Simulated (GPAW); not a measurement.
# SnS2 (Berndtite-2T): convergence and level of theory in optics

How far do the settings move the optical read-outs of SnS2 (Berndtite-2T)? The cell comes from an older database entry, whose edges can differ from later determinations, mostly by under a per cent.

Program: GPAW 26.7.0. Level of theory: DFT, LDA, plane-wave PAW (GPAW data sets), scalar-relativistic, RPA, optical limit. Results are calculated unless marked as measured.

The database entry behind the starting cell differs from later determinations by our own check (c about 0.5 % short), so it need not match the best structure at ambient conditions.

## (1) The starting structure

The structure is trigonal, space group P-3m1 (No. 164). Conventional cell: a = 3.639 Å, b = 3.639 Å, c = 5.868 Å, α = 90.00°, β = 90.00°, γ = 120.00°. Nearest to Sn lie 6 S at 2.56 Å. S has 3 Sn at 2.56 Å nearest. Farther neighbours and most contacts between anions are not listed.

## (2) Ground state

The self-consistent density comes first; it also tells whether there is a gap, which decides the occupations and the need for a Drude term.

This step: DFT, LDA, plane-wave PAW (GPAW data sets), scalar-relativistic, ground state (GPAW 26.7.0).

The input, gs.py:

```python
from ase import Atoms
from ase.dft.bandgap import bandgap
from gpaw import GPAW, PW, FermiDirac

atoms = Atoms(['Sn', 'S', 'S'],
              cell=[[3.639000000016, 0.000000000000, 0.000000000000],
                    [-1.819500000008, 3.151466444386, 0.000000000000],
                    [0.000000000000, 0.000000000000, 5.868000000000]],
              scaled_positions=[[0.000000000000, 0.000000000000, 0.000000000000],
                                [0.666666666667, 0.333333333333, 0.750000000000],
                                [0.333333333333, 0.666666666667, 0.250000000000]],
              pbc=[True, True, True])
atoms.calc = GPAW(mode=PW(450), xc='LDA', kpts={'size': (9, 9, 4), 'gamma': True},
                  occupations=FermiDirac(0.05), maxiter=150, txt='gs.txt')
print('energy (eV)', atoms.get_potential_energy())
print('Fermi level (eV)', atoms.calc.get_fermi_level())
print('valence electrons', atoms.calc.get_number_of_electrons())
print('gap (eV)', bandgap(atoms.calc, output=None)[0])
print('direct gap (eV)', bandgap(atoms.calc, direct=True, output=None)[0])
atoms.calc.write('gs.gpw')
```

Started as:

```bash
$ OMP_NUM_THREADS=1 python gs.py
```

Numbers of over 12 decimals in the logs are rounded to 6 here.

Log:

```text
__  _  _
 | _ |_)|_||  |
 |__||  | ||/\| - 26.7.0

Versions:
  Python: 3.12.14
  ASE:    3.29.0
  Numpy:  2.5.5
  Scipy:  1.18.1
  Libxc:  7.0.0

Input parameters:
  mode=PW(ecut=450.000000),
  kpts=MonkhorstPack(size=(9, 9, 4), gamma=True),
  maxiter=150,
  occupations=Occupations(name='fermi-dirac', width=0.05, fixmagmom=False),
  xc=XC(name='LDA')

Diagonalizing LCAO Hamiltonian
Converting LCAO to pw mode

[...]
|         15 |         9.827 |     0.000 |
|         16 |         9.827 |     0.000 |

Gap: 1.266 eV
Transition (v -> c):
  (s=0, k=0, n=12, [0.00, 0.00, 0.00]) -> (s=0, k=32, n=13, [0.44, 0.00, -0.25])
Direct/indirect transitions are different
Direct gap: 1.730 eV
Transition at: (s=0, k=0, n=12, [0.00, 0.00, 0.00])

--- standard output ---
energy (eV) -15.251086
Fermi level (eV) 5.215806
valence electrons 26.0
gap (eV) 1.265941
direct gap (eV) 1.730486
[key lines of the parts left out:]
Converged in 9 steps
Free energy:     -15.251086
dipole moment: (-6.096496, -10.559440, -19.661575)  # |e|*Ang
```

It took 20 s on 1 thread of Arm Neoverse V1, shared host; peak memory 0.16 GiB.

Numbers from this step:

* energy: -15.25 eV
* Fermi energy: 5.216 eV
* gap on the k-mesh: 1.266 eV
* direct gap on the mesh: 1.730 eV
* electrons: 26

There is a gap, 1.27 eV on this mesh (points off the mesh can give less), so no carriers' term is needed.

## (3) Bands for the response

The response needs many more empty bands than the density does.

This step: DFT, LDA, plane-wave PAW (GPAW data sets), scalar-relativistic, bands at fixed density (GPAW 26.7.0).

The input, nscf.py:

```python
from ase.dft.bandgap import bandgap
from gpaw import GPAW, FermiDirac

calc = GPAW('gs.gpw').fixed_density(kpts={'size': (12, 12, 12), 'gamma': True}, nbands=52, convergence={'bands': 46},
                                    occupations=FermiDirac(0.001), txt='nscf.txt')
print('gap (eV)', bandgap(calc, output=None)[0])
print('direct gap (eV)', bandgap(calc, direct=True, output=None)[0])
print('top band over the Fermi level (eV)', min(calc.get_eigenvalues(kpt=k)[45] for k in range(len(calc.get_ibz_k_points()))) - calc.get_fermi_level())
calc.write('full.gpw', mode='all')
```

Started as:

```bash
$ OMP_NUM_THREADS=1 python nscf.py
```

Log:

```text
Diagonalizing LCAO Hamiltonian
Converting LCAO to pw mode
convergence criteria:
- Maximum integral of absolute [eigenst]ate change: 4e-08 eV^2 / valence electron
maximum number of iterations: 150

SCF iterations
|iter     |      energy | eigst |  dens |
|iter:   1||             | +3.56 |       |
|iter:   2||             | +2.26 |       |
|iter:   3||             | +1.31 |       |
[...]
|iter:  11||             | -6.07 |       |
|iter:  12||             | -6.92 |       |
|iter:  13||             | -7.40c|       |
SCF steps: 13
  __  _  _
 | _ |_)|_||  |
 |__||  | ||/\| - 26.7.0

Versions:
  Python: 3.12.14
  ASE:    3.29.0
  Numpy:  2.5.5
  Scipy:  1.18.1
  Libxc:  7.0.0

Input parameters:
  mode=PW(ecut=450.000000),
  convergence={'bands': 46},
  gpts=array([18, 18, 30]),
  kpts=MonkhorstPack(size=(12, 12, 12), gamma=True),
  maxiter=150,
  nbands=52,
  occupations=Occupations(name='fermi-dirac', width=0.001, fixmagmom=False),
  parallel={},
  xc=XC(name='LDA')

--- standard output ---
gap (eV) 1.238831
direct gap (eV) 1.730486
top band over the Fermi level (eV) 28.155197
```

Wall time 5.7 min (1 thread); peak memory 0.45 GiB.

Numbers from this step:

| Quantity | Value |
| --- | --- |
| gap on the k-mesh | 1.239 eV |

## (4) Dielectric function, RPA

Local fields let the induced charge screen the field inside the cell, which as a rule lowers ε, most along directions where the density is uneven.

This step: DFT, LDA, plane-wave PAW (GPAW data sets), scalar-relativistic, RPA, optical limit (GPAW 26.7.0).

The input, df.py:

```python
from gpaw.response.df import DielectricFunction

df = DielectricFunction('full.gpw', frequencies={'type': 'nonlinear', 'domega0': 0.03, 'omega2': 8},
                        ecut=50,
                        eta=0.2,
                        nbands=46,
                        txt='df.txt')
for direction in ['x', 'z']:
    df.get_dielectric_function(xc='RPA', direction=direction, filename=f'df_{direction}.csv')
```

Started as:

```bash
$ OMP_NUM_THREADS=1 python df.py
```

Log:

```text
Using integrator: PointIntegrator
NonLinearFrequencyDescriptor(from 0.000 to 52.232 eV, 471 points)
Nonperiodic BCs:  [False False False]
Using integrator: PointIntegrator
NonLinearFrequencyDescriptor(from 0.000 to 52.232 eV, 471 points)
Nonperiodic BCs:  [False False False]

Calculating chi0 body with:
    Ground state adapter containing:
    Number of spins: 1
    Number of kpoints: 1728
    Number of irreducible kpoints: 193
    Number of completely occupied states: 13
    Number of partially occupied states: 13

    Linear response parametrization:
    q_c: [0.0, 0.0, 0.0]
[...]
Calculating chi0 optical extensions with:
    Ground state adapter containing:
    Number of spins: 1
    Number of kpoints: 1728
    Number of irreducible kpoints: 193
    Number of completely occupied states: 13
    Number of partially occupied states: 13

    Linear response parametrization:
    Number of frequency points: 471
    Planewave cutoff: 50.0
    Number of bands: 46
    Number of planewaves: 55
    Broadening (eta): 0.2
Integrating chi0 head and wings.

Symmetries of q_c:
    Direct symmetries (Uq -> q): 12
    Indirect symmetries (TUq -> q): 0
In total 12 allowed symmetries.

193 groups of equivalent kpoints. 88.831019% reduction.

Integral kind: spectral function wings
```

The job ended after 47 s (1 thread; peak memory 0.31 GiB).

Read-outs, printed or worked out from the files:

```
electronic dielectric constant ε∞, mean over x, y and z (by symmetry where fewer were run) : 7.888
main peak of Im epsilon, first axis                                                        : 4.663 eV
centre of weight of the strongest loss peak in the window                                  : 18.59 eV
```

Values under the direct gap are tails of Lorentzian lines. Table of Im ε by photon energy; read off at these points:

```tsv
photon energy (eV)	E ∥ x	E ∥ z
0.0	0	0
1.0	0.224	0.255
2.0	1.80	4.14
2.4	3.36	5.47
3.0	4.50	3.43
4.0	10.5	1.31
4.7	13.1	2.25
5.0	11.5	3.18
5.3	13.0	4.48
6.0	7.97	5.04
7.0	6.21	4.54
8.0	3.27	3.81
9.0	3.55	4.62
9.5	3.06	5.80
10.0	2.49	5.46
11.0	1.83	3.89
12.0	1.33	3.16
13.0	1.05	1.82
14.0	0.915	1.20
15.0	0.785	0.890
16.0	0.588	0.712
17.0	0.474	0.616
18.0	0.384	0.489
19.0	0.357	0.344
20.0	0.350	0.307
21.0	0.294	0.222
22.0	0.245	0.217
23.0	0.199	0.187
24.0	0.186	0.175
```

The most distinct maxima of the Im ε (E ∥ x) lie at 4.65 and 5.32 eV, the highest at 4.65 eV. 

## (5) ALDA kernel

ALDA on top of RPA lets exchange and correlation respond too.

This step: DFT, LDA, plane-wave PAW (GPAW data sets), scalar-relativistic, linear-response TDDFT with the ALDA kernel, optical limit (GPAW 26.7.0).

df.py: that of step 4 with these lines changed.

```diff
@@ -7,3 +7,3 @@
                         txt='df.txt')
-for direction in ['x', 'z']:
-    df.get_dielectric_function(xc='RPA', direction=direction, filename=f'df_{direction}.csv')
+for direction in ['x']:
+    df.get_dielectric_function(xc='ALDA', direction=direction, filename=f'df_{direction}.csv')
```

Started as:

```bash
$ OMP_NUM_THREADS=1 python df.py
```

Log:

```text
Using integrator: PointIntegrator
NonLinearFrequencyDescriptor(from 0.000 to 52.232 eV, 471 points)
Nonperiodic BCs:  [False False False]
Using integrator: PointIntegrator
NonLinearFrequencyDescriptor(from 0.000 to 52.232 eV, 471 points)
Nonperiodic BCs:  [False False False]

Calculating chi0 body with:
    Ground state adapter containing:
    Number of spins: 1
    Number of kpoints: 1728
    Number of irreducible kpoints: 193
    Number of completely occupied states: 13
    Number of partially occupied states: 13

    Linear response parametrization:
    q_c: [0.0, 0.0, 0.0]
[...]
Calculating chi0 optical extensions with:
    Ground state adapter containing:
    Number of spins: 1
    Number of kpoints: 1728
    Number of irreducible kpoints: 193
    Number of completely occupied states: 13
    Number of partially occupied states: 13

    Linear response parametrization:
    Number of frequency points: 471
    Planewave cutoff: 50.0
    Number of bands: 46
    Number of planewaves: 55
    Broadening (eta): 0.2
Integrating chi0 head and wings.

Symmetries of q_c:
    Direct symmetries (Uq -> q): 12
    Indirect symmetries (TUq -> q): 0
In total 12 allowed symmetries.

193 groups of equivalent kpoints. 88.831019% reduction.

Integral kind: spectral function wings
```

The job ended after 49 s (1 thread; peak memory 0.67 GiB).

Numbers from this step:

```
electronic dielectric constant ε∞ along x                 : 9.011
main peak of Im epsilon, first axis                       : 4.631 eV
centre of weight of the strongest loss peak in the window : 18.90 eV
```

The runs together. Table of Im ε by photon energy; read off at these points:

```tsv
photon energy (eV)	base run	ALDA kernel
0.0	0	0
1.0	0.224	0.237
2.0	1.80	1.86
3.0	4.50	4.80
4.0	10.5	11.9
4.7	13.1	14.1
5.0	11.5	12.2
5.3	13.0	13.6
6.0	7.97	8.22
7.0	6.21	5.80
8.0	3.27	3.19
9.0	3.55	3.74
10.0	2.49	2.55
11.0	1.83	1.85
12.0	1.33	1.33
13.0	1.05	1.07
14.0	0.915	0.937
15.0	0.785	0.764
16.0	0.588	0.566
17.0	0.474	0.464
18.0	0.384	0.403
19.0	0.357	0.362
20.0	0.350	0.330
21.0	0.294	0.255
22.0	0.245	0.211
23.0	0.199	0.182
24.0	0.186	0.168
```

ε∞ along x goes from 8.61 to 9.01, the main peak goes from 4.66 to 4.63 eV and the centre of weight of the strongest loss peak goes from 18.6 to 18.9 eV, at about the same cost with the bands' step included (this step alone took 49 s, against 47 s). The two runs hold different numbers of directions, so their times don't compare closely.

## (6) Local-field cutoff, 100 eV

Local fields come from the short-wavelength part of the response; the cutoff sets how many plane waves describe it.

This step: DFT, LDA, plane-wave PAW (GPAW data sets), scalar-relativistic, RPA, optical limit (GPAW 26.7.0).

The input, df.py:

```python
from gpaw.response.df import DielectricFunction

df = DielectricFunction('full.gpw', frequencies={'type': 'nonlinear', 'domega0': 0.03, 'omega2': 8},
                        ecut=100,
                        eta=0.2,
                        nbands=46,
                        txt='df.txt')
for direction in ['z']:
    df.get_dielectric_function(xc='RPA', direction=direction, filename=f'df_{direction}.csv')
```

Started as:

```bash
$ OMP_NUM_THREADS=1 python df.py
```

Log:

```text
Using integrator: PointIntegrator
NonLinearFrequencyDescriptor(from 0.000 to 52.232 eV, 471 points)
Nonperiodic BCs:  [False False False]
Using integrator: PointIntegrator
NonLinearFrequencyDescriptor(from 0.000 to 52.232 eV, 471 points)
Nonperiodic BCs:  [False False False]

Calculating chi0 body with:
    Ground state adapter containing:
    Number of spins: 1
    Number of kpoints: 1728
    Number of irreducible kpoints: 193
    Number of completely occupied states: 13
    Number of partially occupied states: 13

    Linear response parametrization:
    q_c: [0.0, 0.0, 0.0]
[...]
Calculating chi0 optical extensions with:
    Ground state adapter containing:
    Number of spins: 1
    Number of kpoints: 1728
    Number of irreducible kpoints: 193
    Number of completely occupied states: 13
    Number of partially occupied states: 13

    Linear response parametrization:
    Number of frequency points: 471
    Planewave cutoff: 100.0
    Number of bands: 46
    Number of planewaves: 147
    Broadening (eta): 0.2
Integrating chi0 head and wings.

Symmetries of q_c:
    Direct symmetries (Uq -> q): 12
    Indirect symmetries (TUq -> q): 0
In total 12 allowed symmetries.

193 groups of equivalent kpoints. 88.831019% reduction.

Integral kind: spectral function wings
```

It took 57 s on 1 thread; peak memory 0.7 GiB.

Numbers from this step:

* main peak of Im epsilon, E along z: 9.511 eV
* centre of weight of the main loss peak, E along z: 19.55 eV
* electronic dielectric constant ε∞ along z: 6.412

The runs together. The Im ε by photon energy; read off at these points:

```tsv
photon energy (eV)	base run	local-field cutoff, 100 eV
0.00	0	0
0.50	0.0953	0.0941
1.00	0.255	0.252
1.50	0.770	0.759
2.00	4.14	4.08
2.43	5.48	5.42
2.50	5.43	5.38
3.00	3.43	3.40
3.50	1.90	1.89
4.00	1.31	1.29
4.50	1.70	1.64
5.00	3.18	3.02
5.50	5.17	5.06
5.77	5.43	5.45
6.00	5.04	5.13
6.50	4.83	4.85
7.00	4.54	4.51
7.50	4.19	4.18
8.00	3.81	3.85
8.50	3.36	3.42
9.00	4.62	4.66
9.50	5.80	5.85
10.00	5.46	5.50
10.50	4.47	4.50
11.00	3.89	3.89
11.50	3.63	3.61
12.00	3.16	3.15
12.50	2.53	2.53
13.00	1.82	1.83
13.50	1.56	1.55
14.00	1.20	1.19
14.50	1.01	1.00
15.00	0.890	0.875
15.50	0.792	0.797
16.00	0.712	0.721
16.50	0.634	0.638
17.00	0.616	0.619
17.50	0.569	0.574
18.00	0.489	0.492
18.50	0.410	0.414
19.00	0.344	0.345
19.50	0.311	0.313
20.00	0.307	0.309
20.50	0.264	0.265
21.00	0.222	0.221
21.50	0.205	0.203
22.00	0.217	0.211
22.50	0.190	0.184
23.00	0.187	0.178
23.50	0.181	0.173
24.00	0.175	0.169
24.50	0.184	0.177
```

ε∞ along z goes from 6.45 to 6.41 and the main peak along z stays at 9.51 eV, at about the same cost with the bands' step included (this step alone took 57 s, against 47 s). The two runs hold different numbers of directions, so their times don't compare closely.

(Part 1 of 2 ends here.)

[Machine, clock and banner lines and Python warnings are left out of the logs.]

[Logs are printed without paths, hosts, clocks, repeated set-up lines and the standing remarks that a program may print on its own settings, such as how far it seeks lower states.]

[Hosts, paths, dates, database ids (printed as entryN), source tags and the programs' standing remarks are cut or masked in the printed files.]
